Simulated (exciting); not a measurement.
Two BSE runs for the O K edge of KSrCO3F, space group P-6m2. Run A: exciting, all-electron LAPW+lo, LDA, exchange and screened direct term (singlet BSE), 3×3×3 shifted k points, 48 conduction bands, |G+q| up to 3 bohr⁻¹, full RPA screening with nempty = 80, Lorentzian half width 0.45 eV. Run B differs in one setting: k mesh, kernel cutoff, basis, band set, screening or width.

Energy from the Kohn–Sham onset, core level to the lowest empty state found on the meshes used; one zero for both, scaled to A's maximum:

| E (eV) | A | B |
| --- | --- | --- |
| -8.0 | 0.01 | 0.00 |
| -7.5 | 0.02 | 0.00 |
| -7.0 | 0.02 | 0.00 |
| -6.5 | 0.02 | 0.01 |
| -6.0 | 0.03 | 0.01 |
| -5.5 | 0.04 | 0.01 |
| -5.0 | 0.05 | 0.01 |
| -4.5 | 0.08 | 0.02 |
| -4.0 | 0.14 | 0.04 |
| -3.5 | 0.31 | 0.11 |
| -3.0 | 0.83 | 1.21 |
| -2.5 | 0.62 | 0.36 |
| -2.0 | 0.27 | 0.08 |
| -1.5 | 0.21 | 0.13 |
| -1.0 | 0.21 | 0.07 |
| -0.5 | 0.29 | 0.26 |
| 0.0 | 0.37 | 0.36 |
| 0.5 | 0.44 | 0.42 |
| 1.0 | 0.56 | 0.47 |
| 1.5 | 0.78 | 1.20 |
| 2.0 | 0.82 | 0.90 |
| 2.5 | 0.78 | 0.98 |
| 3.0 | 0.67 | 0.43 |
| 3.5 | 0.84 | 0.90 |
| 4.0 | 1.00 | 1.42 |
| 4.5 | 0.83 | 0.86 |
| 5.0 | 0.59 | 0.53 |
| 5.5 | 0.39 | 0.23 |
| 6.0 | 0.38 | 0.33 |
| 6.5 | 0.41 | 0.40 |
| 7.0 | 0.46 | 0.31 |
| 7.5 | 0.62 | 0.98 |
| 8.0 | 0.54 | 0.55 |
| 8.5 | 0.40 | 0.27 |
| 9.0 | 0.32 | 0.32 |
| 9.5 | 0.24 | 0.19 |
| 10.0 | 0.21 | 0.19 |
| 10.5 | 0.19 | 0.14 |
| 11.0 | 0.20 | 0.24 |
| 11.5 | 0.18 | 0.13 |
| 12.0 | 0.20 | 0.26 |
| 12.5 | 0.18 | 0.14 |
| 13.0 | 0.20 | 0.14 |
| 13.5 | 0.26 | 0.28 |
| 14.0 | 0.27 | 0.32 |
| 14.5 | 0.24 | 0.22 |
| 15.0 | 0.25 | 0.28 |
| 15.5 | 0.26 | 0.28 |
| 16.0 | 0.23 | 0.21 |
| 16.5 | 0.19 | 0.20 |
| 17.0 | 0.17 | 0.10 |
| 17.5 | 0.21 | 0.26 |
| 18.0 | 0.22 | 0.25 |
| 18.5 | 0.19 | 0.18 |
| 19.0 | 0.15 | 0.13 |
| 19.5 | 0.15 | 0.16 |
| 20.0 | 0.14 | 0.14 |
| 20.5 | 0.12 | 0.10 |
| 21.0 | 0.10 | 0.11 |

**Question.** Which is the likeliest?

The half width (eV) from 0.45 to 0.11. The spectrum differs from run A by 53 % r.m.s. The highest maximum lies at -2.8 eV (3.68), against 3.9 eV (1.00). Only the width of each line changes; the area stays. A table step wider than the lines misses their tops. Other settings could leave a like mark; this is the change that was made.

Measured cost of this study's runs, whether or not they are used above (exciting, LDA, LAPW, KSrCO3F, 7 atoms, k-mesh 3×3×3), on shared hosts:

| run | empty bands | hardware | runs | wall time |
| --- | --- | --- | --- | --- |
| SCF | – | 4 MPI ranks of Intel Xeon 6975P-C (Granite Rapids) | 2 | 3.5 to 3.7 min each |
| core-level BSE | 48 | 4 MPI ranks of Intel Xeon 6975P-C (Granite Rapids) | 1 | 19 min |
| core-level BSE, from stored matrix elements | 48 | 4 threads of Intel Xeon 6975P-C (Granite Rapids) | 1 | 9 s |

Each time is that of one step. Some steps read the files of earlier runs, which need not all be listed here.

[Hosts, paths, dates, database ids (printed as entryN), source tags and the programs' standing remarks are cut or masked in the printed files.]
